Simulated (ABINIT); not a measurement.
# TlCl (Pm-3m): a self-consistent loop beyond G0W0, cycle by cycle

Aim: iterate the self-energy on TlCl (Pm-3m) and follow the gap from cycle to cycle.

Main program and level: ABINIT 10.8.3; PBE and many-body steps on it, plane waves.

This is a report of a sequence of runs, with most program output left out.

The database entry behind the starting cell differs from later determinations by our own check (0.1 to 0.3 % short, probably kX units), so it need not match the best structure at ambient conditions.

### 1. Starting point

It takes space group Pm-3m (No. 221, cubic). Conventional cell: a = 3.834 Å, b = 3.834 Å, c = 3.834 Å, α = 90.00°, β = 90.00°, γ = 90.00°. Tl has 8 Cl at 3.32 Å nearest. Nearest to Cl lie 8 Tl at 3.32 Å. Farther neighbours and most contacts between anions are not listed.

The cell and positions come from the Crystallography Open Database and are kept as given unless a step says otherwise. Spin-orbit coupling is left out unless a step names it.

### 2. Empty states on the mesh, 4×4×4 mesh, 90 bands

This step: ABINIT 10.8.3; DFT, PBE, plane waves, norm-conserving pseudopotentials.

The sums over transitions need many empty states on a uniform mesh; this step solves for them.

Contents of run.abi:

```
acell 3*1.0 Angstrom
rprim 
  3.834000000000 0.000000000000 0.000000000000
  0.000000000000 3.834000000000 0.000000000000
  0.000000000000 0.000000000000 3.834000000000
ntypat 2
znucl 81 17
natom 2
typat 1 2
xred 
  0.000000000000 0.000000000000 0.000000000000
  0.500000000000 0.500000000000 0.500000000000
pp_dirpath "pseudos"
pseudos "Tl.upf, Cl.upf"
ecut 34
ngkpt 4 4 4
nshiftk 1
shiftk 0 0 0
kptopt 1
chksymbreak 0
iscf -2
irdden 1
istwfk *1
nband 90
nbdbuf 8
tolwfr 1e-09
nstep 60
prtvol 0
indata_prefix "in"
outdata_prefix "out"
tmpdata_prefix "tmp"
```

Started as:

```console
> OMP_NUM_THREADS=1 mpirun -n 8 abinit run.abi > log
```

Run time: 14 s. Hardware: 8 MPI ranks of Arm Neoverse V2, shared host; peak memory 0.53 GiB; 1.9 min of CPU time.

This step gave:

```yaml
gap: 2.082 eV
k_of_the_valence_top: 0.5, 0, 0
k_of_the_conduction_bottom: 0.5, 0, 0
least_direct_gap: 2.082 eV
k_points_computed: 10
lowest_point_of_the_top_converged_band_above_the_valence_top: 55.4527 eV
```

On this mesh the gap is 2.082 eV.

The density comes from a self-consistent run that is not shown.

### 3. Screening, 4×4×4 mesh, 82 bands, screening to 130.6 eV

The RPA dielectric matrix is built and inverted for each q.

This step: RPA screening on PBE, plane waves, norm-conserving pseudopotentials.

run.abi: that of step 2 with these lines changed.

```diff
@@ -20,10 +20,11 @@
 chksymbreak 0
-iscf -2
-irdden 1
 istwfk *1
-nband 90
-nbdbuf 8
-tolwfr 1e-09
-nstep 60
-prtvol 0
+occopt 1
+irdwfk 1
+optdriver 3
+nband 82
+ecuteps 4.8
+inclvkb 2
+awtr 1
+symchi 1
 indata_prefix "in"
```

Run time: 10 s. Hardware: 8 MPI ranks; peak memory 1.2 GiB.

Numbers from this step:

| Quantity | Value |
| --- | --- |
| ε∞ with local fields, on this mesh, along the program's q direction | 5.509 |
| the same without local fields | 6.449 |
| plasma frequency | 26.17 eV |
| plane waves in the screening matrix | 179 |

Local fields lower ε∞ by 15 %. On a Γ-centred mesh this coarse the value itself is usually too large, while a short band sum pulls it down.

### 4. G0W0

The self-energy is evaluated for the states that the input lists, and the levels follow from it, in one-shot runs by the linearised quasiparticle equation.

This step: G0W0 on PBE, plane waves, norm-conserving pseudopotentials.

run.abi: that of step 3 with these lines changed.

```diff
@@ -23,8 +23,17 @@
 irdwfk 1
-optdriver 3
+optdriver 4
 nband 82
+gwcalctyp 0
+ecutsigx 34
+symsigma 1
+nkptgw 2
+kptgw 
+  0.5000000000 0.0000000000 0.0000000000
+  0.0000000000 0.0000000000 0.0000000000
+bdgw 
+  12 17
+  12 16
 ecuteps 4.8
-inclvkb 2
-awtr 1
-symchi 1
+irdscr 1
+ppmodel 1
 indata_prefix "in"
```

It took 4.8 s on 8 MPI ranks; peak memory 0.97 GiB; 37 s of CPU time.

This step gave:

```
G0W0 gap on the points computed              : 3.218 eV
starting gap on the mesh                     : 2.082 eV
k of the valence top                         : 0.5, 0, 0
k of the conduction bottom                   : 0.5, 0, 0
Z at the valence top                         : 0.798
Z at the conduction bottom                   : 0.834
least direct G0W0 gap on the computed points : 3.218 eV
```

The gap on the mesh goes from 2.08 eV to 3.22 eV, a correction of +1.14 eV.

### 5. evGW0, cycle 1

This step: evGW0 on PBE, plane waves, norm-conserving pseudopotentials.

run.abi: that of step 4 with these lines changed.

```diff
@@ -25,12 +25,28 @@
 nband 82
-gwcalctyp 0
+gwcalctyp 10
 ecutsigx 34
 symsigma 1
-nkptgw 2
+nkptgw 10
 kptgw 
+  0.0000000000 0.0000000000 0.0000000000
+  0.2500000000 0.0000000000 0.0000000000
   0.5000000000 0.0000000000 0.0000000000
-  0.0000000000 0.0000000000 0.0000000000
+  0.2500000000 0.2500000000 0.0000000000
+  0.5000000000 0.2500000000 0.0000000000
+  0.5000000000 0.5000000000 0.0000000000
+  0.2500000000 0.2500000000 0.2500000000
+  0.5000000000 0.2500000000 0.2500000000
+  0.5000000000 0.5000000000 0.2500000000
+  0.5000000000 0.5000000000 0.5000000000
 bdgw 
-  12 17
-  12 16
+  11 20
+  11 20
+  11 20
+  11 20
+  11 20
+  11 20
+  11 20
+  11 20
+  11 20
+  11 20
 ecuteps 4.8
```

It took 38 s on 8 MPI ranks; peak memory 2.1 GiB.

Numbers from this step:

| Item | Value |
| --- | --- |
| quasiparticle gap on the mesh | 3.485 eV |
| gap of the density functional on the mesh | 2.082 eV |
| k of the valence top | 0.5, 0, 0 |
| k of the conduction bottom | 0.5, 0, 0 |
| Z at the valence top | 0.798 |
| Z at the conduction bottom | 0.834 |
| least direct quasiparticle gap on the computed points | 3.485 eV |

Against G0W0 in ABINIT (4×4×4 mesh, 82 bands, screening to 130.6 eV, Godby-Needs plasmon pole), the gap moves by +0.267 eV. This first cycle still uses the starting levels; it takes the full correction, at all points of the mesh, and its linearised value is 3.218 eV.

### 6. evGW0, cycle 2

The corrected levels of the last cycle go back in.

run.abi: that of step 5 with these lines changed.

```diff
@@ -54,2 +54,3 @@
 ppmodel 1
+irdqps 1
 indata_prefix "in"
```

It took 38 s on 8 MPI ranks; peak memory 2 GiB.

This step gave:

| Quantity | Value |
| --- | --- |
| quasiparticle gap on the mesh | 3.382 eV |
| gap of the density functional on the mesh | 2.082 eV |
| k of the valence top | 0.5, 0, 0 |
| k of the conduction bottom | 0.5, 0, 0 |
| least direct quasiparticle gap on the computed points | 3.382 eV |

Against the cycle before, the gap moves by −0.103 eV.

### 7. evGW0, cycle 3

run.abi is that of step 6.

It took 38 s on 8 MPI ranks; peak memory 2.1 GiB; 5 min of CPU time.

This step gave:

```yaml
quasiparticle_gap_on_the_mesh: 3.388 eV
gap_of_the_density_functional_on_the_mesh: 2.082 eV
k_of_the_valence_top: 0.5, 0, 0
k_of_the_conduction_bottom: 0.5, 0, 0
least_direct_quasiparticle_gap_on_the_computed_points: 3.388 eV
```

Against the cycle before, the gap moves by +0.006 eV.

### 8. Screening, 4×4×4 mesh, 82 bands, screening to 130.6 eV

This step: RPA screening on PBE, plane waves, norm-conserving pseudopotentials.

Contents of run.abi:

```
acell 3*1.0 Angstrom
rprim 
  3.834000000000 0.000000000000 0.000000000000
  0.000000000000 3.834000000000 0.000000000000
  0.000000000000 0.000000000000 3.834000000000
ntypat 2
znucl 81 17
natom 2
typat 1 2
xred 
  0.000000000000 0.000000000000 0.000000000000
  0.500000000000 0.500000000000 0.500000000000
pp_dirpath "pseudos"
pseudos "Tl.upf, Cl.upf"
ecut 34
ngkpt 4 4 4
nshiftk 1
shiftk 0 0 0
kptopt 1
chksymbreak 0
istwfk *1
occopt 1
irdwfk 1
optdriver 3
nband 82
ecuteps 4.8
inclvkb 2
awtr 1
symchi 1
gwcalctyp 10
mbpt_sciss 1.630 eV
nqptdm 1
qptdm 
  0 0 0
indata_prefix "in"
outdata_prefix "out"
tmpdata_prefix "tmp"
```

Wall time 4.1 s (8 MPI ranks); peak memory 1 GiB.

Numbers from this step:

| Quantity | Value |
| --- | --- |
| ε∞ with local fields, on this mesh, along the program's q direction | 4.435 |
| the same without local fields | 5.141 |
| plasma frequency | 26.17 eV |
| plane waves in the screening matrix | 179 |

This screening uses the functional's bands under a rigid shift, the mean opening of the cycle before.

### 9. Screening, 4×4×4 mesh, 82 bands, screening to 130.6 eV

This step: RPA screening on PBE from quasiparticle energies, plane waves, norm-conserving pseudopotentials.

run.abi: that of step 8 with these lines changed.

```diff
@@ -29,7 +29,15 @@
 symchi 1
+irdqps 1
 gwcalctyp 10
-mbpt_sciss 1.630 eV
-nqptdm 1
+nqptdm 9
 qptdm 
-  0 0 0
+  0.2500000000 0.0000000000 0.0000000000
+  0.5000000000 0.0000000000 0.0000000000
+  0.2500000000 0.2500000000 0.0000000000
+  0.5000000000 0.2500000000 0.0000000000
+  0.5000000000 0.5000000000 0.0000000000
+  0.2500000000 0.2500000000 0.2500000000
+  0.5000000000 0.2500000000 0.2500000000
+  0.5000000000 0.5000000000 0.2500000000
+  0.5000000000 0.5000000000 0.5000000000
 indata_prefix "in"
```

Contents of mrgscr.stdin:

```
2
merged
q0_SCR
out_SCR
1
```

Started as:

```console
> OMP_NUM_THREADS=1 mpirun -n 8 abinit run.abi > log; mrgscr < mrgscr.stdin
```

It took 8.7 s on 8 MPI ranks; peak memory 1.1 GiB; 69 s of CPU time.

This step gave:

```yaml
plasma_frequency: 26.17 eV
plane_waves_in_the_screening_matrix: 179
```

This screening reads the quasiparticle levels of the cycle before.

### 10. evGW, cycle 1

This step: evGW on PBE, plane waves, norm-conserving pseudopotentials.

run.abi: that of step 9 with these lines changed.

```diff
@@ -23,12 +23,10 @@
 irdwfk 1
-optdriver 3
+optdriver 4
 nband 82
-ecuteps 4.8
-inclvkb 2
-awtr 1
-symchi 1
-irdqps 1
 gwcalctyp 10
-nqptdm 9
-qptdm 
+ecutsigx 34
+symsigma 1
+nkptgw 10
+kptgw 
+  0.0000000000 0.0000000000 0.0000000000
   0.2500000000 0.0000000000 0.0000000000
@@ -42,2 +40,17 @@
   0.5000000000 0.5000000000 0.5000000000
+bdgw 
+  11 20
+  11 20
+  11 20
+  11 20
+  11 20
+  11 20
+  11 20
+  11 20
+  11 20
+  11 20
+ecuteps 4.8
+irdscr 1
+ppmodel 1
+irdqps 1
 indata_prefix "in"
```

Started as:

```console
> OMP_NUM_THREADS=1 mpirun -n 8 abinit run.abi > log
```

Run time: 38 s. Hardware: 8 MPI ranks; peak memory 2.1 GiB; 5 min of CPU time.

Numbers from this step:

```yaml
quasiparticle_gap_on_the_mesh: 3.716 eV
gap_of_the_density_functional_on_the_mesh: 2.082 eV
k_of_the_valence_top: 0.5, 0, 0
k_of_the_conduction_bottom: 0.5, 0, 0
least_direct_quasiparticle_gap_on_the_computed_points: 3.716 eV
```

Against G0W0 in ABINIT (4×4×4 mesh, 82 bands, screening to 130.6 eV, Godby-Needs plasmon pole), the gap moves by +0.498 eV.

### 11. Screening, 4×4×4 mesh, 82 bands, screening to 130.6 eV

This step: RPA screening on PBE, plane waves, norm-conserving pseudopotentials.

Contents of run.abi:

```
acell 3*1.0 Angstrom
rprim 
  3.834000000000 0.000000000000 0.000000000000
  0.000000000000 3.834000000000 0.000000000000
  0.000000000000 0.000000000000 3.834000000000
ntypat 2
znucl 81 17
natom 2
typat 1 2
xred 
  0.000000000000 0.000000000000 0.000000000000
  0.500000000000 0.500000000000 0.500000000000
pp_dirpath "pseudos"
pseudos "Tl.upf, Cl.upf"
ecut 34
ngkpt 4 4 4
nshiftk 1
shiftk 0 0 0
kptopt 1
chksymbreak 0
istwfk *1
occopt 1
irdwfk 1
optdriver 3
nband 82
ecuteps 4.8
inclvkb 2
awtr 1
symchi 1
gwcalctyp 10
mbpt_sciss 2.006 eV
nqptdm 1
qptdm 
  0 0 0
indata_prefix "in"
outdata_prefix "out"
tmpdata_prefix "tmp"
```

The job ended after 4 s (8 MPI ranks; peak memory 1 GiB).

This step gave:

- ε∞ with local fields, on this mesh, along the program's q direction: 4.269
- the same without local fields: 4.937
- plasma frequency: 26.17 eV
- plane waves in the screening matrix: 179

This screening uses the functional's bands under a rigid shift, the mean opening of the cycle before.

### 12. Screening, 4×4×4 mesh, 82 bands, screening to 130.6 eV

This step: RPA screening on PBE from quasiparticle energies, plane waves, norm-conserving pseudopotentials.

run.abi: that of step 11 with these lines changed.

```diff
@@ -29,7 +29,15 @@
 symchi 1
+irdqps 1
 gwcalctyp 10
-mbpt_sciss 2.006 eV
-nqptdm 1
+nqptdm 9
 qptdm 
-  0 0 0
+  0.2500000000 0.0000000000 0.0000000000
+  0.5000000000 0.0000000000 0.0000000000
+  0.2500000000 0.2500000000 0.0000000000
+  0.5000000000 0.2500000000 0.0000000000
+  0.5000000000 0.5000000000 0.0000000000
+  0.2500000000 0.2500000000 0.2500000000
+  0.5000000000 0.2500000000 0.2500000000
+  0.5000000000 0.5000000000 0.2500000000
+  0.5000000000 0.5000000000 0.5000000000
 indata_prefix "in"
```

mrgscr.stdin is that of step 9.

Started as:

```console
> OMP_NUM_THREADS=1 mpirun -n 8 abinit run.abi > log; mrgscr < mrgscr.stdin
```

Wall time 8.7 s (8 MPI ranks); peak memory 1.1 GiB; 69 s of CPU time.

Numbers from this step:

```yaml
plasma_frequency: 26.17 eV
plane_waves_in_the_screening_matrix: 179
```

This screening reads the quasiparticle levels of the cycle before.

### 13. evGW, cycle 2

This step: evGW on PBE, plane waves, norm-conserving pseudopotentials.

run.abi: that of step 12 with these lines changed.

```diff
@@ -23,12 +23,10 @@
 irdwfk 1
-optdriver 3
+optdriver 4
 nband 82
-ecuteps 4.8
-inclvkb 2
-awtr 1
-symchi 1
-irdqps 1
 gwcalctyp 10
-nqptdm 9
-qptdm 
+ecutsigx 34
+symsigma 1
+nkptgw 10
+kptgw 
+  0.0000000000 0.0000000000 0.0000000000
   0.2500000000 0.0000000000 0.0000000000
@@ -42,2 +40,17 @@
   0.5000000000 0.5000000000 0.5000000000
+bdgw 
+  11 20
+  11 20
+  11 20
+  11 20
+  11 20
+  11 20
+  11 20
+  11 20
+  11 20
+  11 20
+ecuteps 4.8
+irdscr 1
+ppmodel 1
+irdqps 1
 indata_prefix "in"
```

Started as:

```console
> OMP_NUM_THREADS=1 mpirun -n 8 abinit run.abi > log
```

Run time: 38 s. Hardware: 8 MPI ranks; peak memory 2.1 GiB.

Numbers from this step:

```
quasiparticle gap on the mesh                         : 3.758 eV
gap of the density functional on the mesh             : 2.082 eV
k of the valence top                                  : 0.5, 0, 0
k of the conduction bottom                            : 0.5, 0, 0
least direct quasiparticle gap on the computed points : 3.758 eV
```

Against the cycle before, the gap moves by +0.042 eV.

### 14. Screening, 4×4×4 mesh, 82 bands, screening to 130.6 eV

This step: RPA screening on PBE, plane waves, norm-conserving pseudopotentials.

Contents of run.abi:

```
acell 3*1.0 Angstrom
rprim 
  3.834000000000 0.000000000000 0.000000000000
  0.000000000000 3.834000000000 0.000000000000
  0.000000000000 0.000000000000 3.834000000000
ntypat 2
znucl 81 17
natom 2
typat 1 2
xred 
  0.000000000000 0.000000000000 0.000000000000
  0.500000000000 0.500000000000 0.500000000000
pp_dirpath "pseudos"
pseudos "Tl.upf, Cl.upf"
ecut 34
ngkpt 4 4 4
nshiftk 1
shiftk 0 0 0
kptopt 1
chksymbreak 0
istwfk *1
occopt 1
irdwfk 1
optdriver 3
nband 82
ecuteps 4.8
inclvkb 2
awtr 1
symchi 1
gwcalctyp 10
mbpt_sciss 2.052 eV
nqptdm 1
qptdm 
  0 0 0
indata_prefix "in"
outdata_prefix "out"
tmpdata_prefix "tmp"
```

The job ended after 4.1 s (8 MPI ranks; peak memory 1 GiB).

Numbers from this step:

* ε∞ with local fields, on this mesh, along the program's q direction: 4.250
* the same without local fields: 4.914
* plasma frequency: 26.17 eV
* plane waves in the screening matrix: 179

This screening uses the functional's bands under a rigid shift, the mean opening of the cycle before.

### 15. Screening, 4×4×4 mesh, 82 bands, screening to 130.6 eV

This step: RPA screening on PBE from quasiparticle energies, plane waves, norm-conserving pseudopotentials.

run.abi: that of step 14 with these lines changed.

```diff
@@ -29,7 +29,15 @@
 symchi 1
+irdqps 1
 gwcalctyp 10
-mbpt_sciss 2.052 eV
-nqptdm 1
+nqptdm 9
 qptdm 
-  0 0 0
+  0.2500000000 0.0000000000 0.0000000000
+  0.5000000000 0.0000000000 0.0000000000
+  0.2500000000 0.2500000000 0.0000000000
+  0.5000000000 0.2500000000 0.0000000000
+  0.5000000000 0.5000000000 0.0000000000
+  0.2500000000 0.2500000000 0.2500000000
+  0.5000000000 0.2500000000 0.2500000000
+  0.5000000000 0.5000000000 0.2500000000
+  0.5000000000 0.5000000000 0.5000000000
 indata_prefix "in"
```

mrgscr.stdin is that of step 12.

Started as:

```console
> OMP_NUM_THREADS=1 mpirun -n 8 abinit run.abi > log; mrgscr < mrgscr.stdin
```

Elapsed: 8.7 s, on 8 MPI ranks; peak memory 1.1 GiB.

Numbers from this step:

* plasma frequency: 26.17 eV
* plane waves in the screening matrix: 179

This screening reads the quasiparticle levels of the cycle before.

### 16. evGW, cycle 3

This step: evGW on PBE, plane waves, norm-conserving pseudopotentials.

run.abi: that of step 15 with these lines changed.

```diff
@@ -23,12 +23,10 @@
 irdwfk 1
-optdriver 3
+optdriver 4
 nband 82
-ecuteps 4.8
-inclvkb 2
-awtr 1
-symchi 1
-irdqps 1
 gwcalctyp 10
-nqptdm 9
-qptdm 
+ecutsigx 34
+symsigma 1
+nkptgw 10
+kptgw 
+  0.0000000000 0.0000000000 0.0000000000
   0.2500000000 0.0000000000 0.0000000000
@@ -42,2 +40,17 @@
   0.5000000000 0.5000000000 0.5000000000
+bdgw 
+  11 20
+  11 20
+  11 20
+  11 20
+  11 20
+  11 20
+  11 20
+  11 20
+  11 20
+  11 20
+ecuteps 4.8
+irdscr 1
+ppmodel 1
+irdqps 1
 indata_prefix "in"
```

Started as:

```console
> OMP_NUM_THREADS=1 mpirun -n 8 abinit run.abi > log
```

Elapsed: 38 s, on 8 MPI ranks; peak memory 2.1 GiB; 5 min of CPU time.

This step gave:

```
quasiparticle gap on the mesh                         : 3.763 eV
gap of the density functional on the mesh             : 2.082 eV
k of the valence top                                  : 0.5, 0, 0
k of the conduction bottom                            : 0.5, 0, 0
least direct quasiparticle gap on the computed points : 3.763 eV
```

Against the cycle before, the gap moves by +0.005 eV.

### 17. Side by side

Times are wall times on 8 MPI ranks of Arm Neoverse V2, shared host, good to a factor of about two. A run's time includes the screening step that it read.

```csv
run,mesh,bands,screening cutoff (eV),DFT gap (eV),gap on the mesh (eV),direct (eV),ε∞ used,time
G0W0,4×4×4,82,130.6,2.082,3.218,3.218,5.51,15 s
"evGW0, cycle 1",4×4×4,82,130.6,2.082,3.485,3.485,5.51,48 s
"evGW0, cycle 2",4×4×4,82,130.6,2.082,3.382,3.382,5.51,48 s
"evGW0, cycle 3",4×4×4,82,130.6,2.082,3.388,3.388,5.51,48 s
"evGW, cycle 1",4×4×4,82,130.6,2.082,3.716,3.716,4.44,51 s
"evGW, cycle 2",4×4×4,82,130.6,2.082,3.758,3.758,4.27,51 s
"evGW, cycle 3",4×4×4,82,130.6,2.082,3.763,3.763,4.25,51 s
```

### 18. Outcome

| Item | Value |
| --- | --- |
| G0W0 | 3.218 eV |
| evGW0, cycle 1 | 3.485 eV |
| evGW0, cycle 2 | 3.382 eV |
| evGW0, cycle 3 | 3.388 eV |
| evGW, cycle 1 | 3.716 eV |
| evGW, cycle 2 | 3.758 eV |
| evGW, cycle 3 | 3.763 eV |
| known limits | not at the basis limit; no spin-orbit coupling; coarse k mesh |

What this shows: Only the bands that the input lists are updated; the others, empty or deep, keep the functional's energies or take a rigid shift. The evGW loop starts from the last levels of evGW0, so its cycles and time come on top of those. evGW0 ends at 3.39 eV, +0.17 eV from G0W0, after 3 cycles that took 1.9 min beside the first screening; the last moved the gap by 0.006 eV. evGW ends at 3.76 eV, +0.54 eV from G0W0, after 3 cycles that took 2.5 min beside the first screening; the last moved the gap by 0.005 eV. The first cycle of evGW0 takes the full correction, without the factor Z, so it overshoots the one-shot value. Bands and cutoff are finite, so the gap is not at the basis limit. The miss can reach some tenths of an eV and take either sign; the mesh is an error of its own. The 4×4×4 mesh is coarse for this cell, which bears on the long-range parts of exchange and screening. Where an edge is built on 6p states of lead, bismuth or thallium, scalar-relativistic gaps usually stand too wide, by a few tenths to over one eV. In the updated screening the q = 0 part is built from Kohn-Sham bands under a rigid shift, the other q from the quasiparticle levels. The many-body steps are scalar-relativistic: spin-orbit coupling is not in them.

[Paths, hosts, dates, memory and timing lines, banners, echoed tables and standing remarks are left out of the program output.]

[Logs are printed without paths, hosts, clocks, repeated set-up lines and the standing remarks that a program may print on its own settings, such as how far it seeks lower states.]

[Runs of the session that timed out or met a known fault of the program may be left out.]

[Hosts, paths, dates, database ids (printed as entryN), source tags and the programs' standing remarks are cut or masked in the printed files.]

[G0W0 gaps are taken among the corrected bands and points alone; a level outside them can change the order at an edge.]

[Where the unnamed code stands beside ABINIT at settings called matched, ABINIT's density can come from a denser mesh and the files from another edition; pairs whose starting gaps differed by over 0.03 eV were left out, so agreement reads better than it is.]
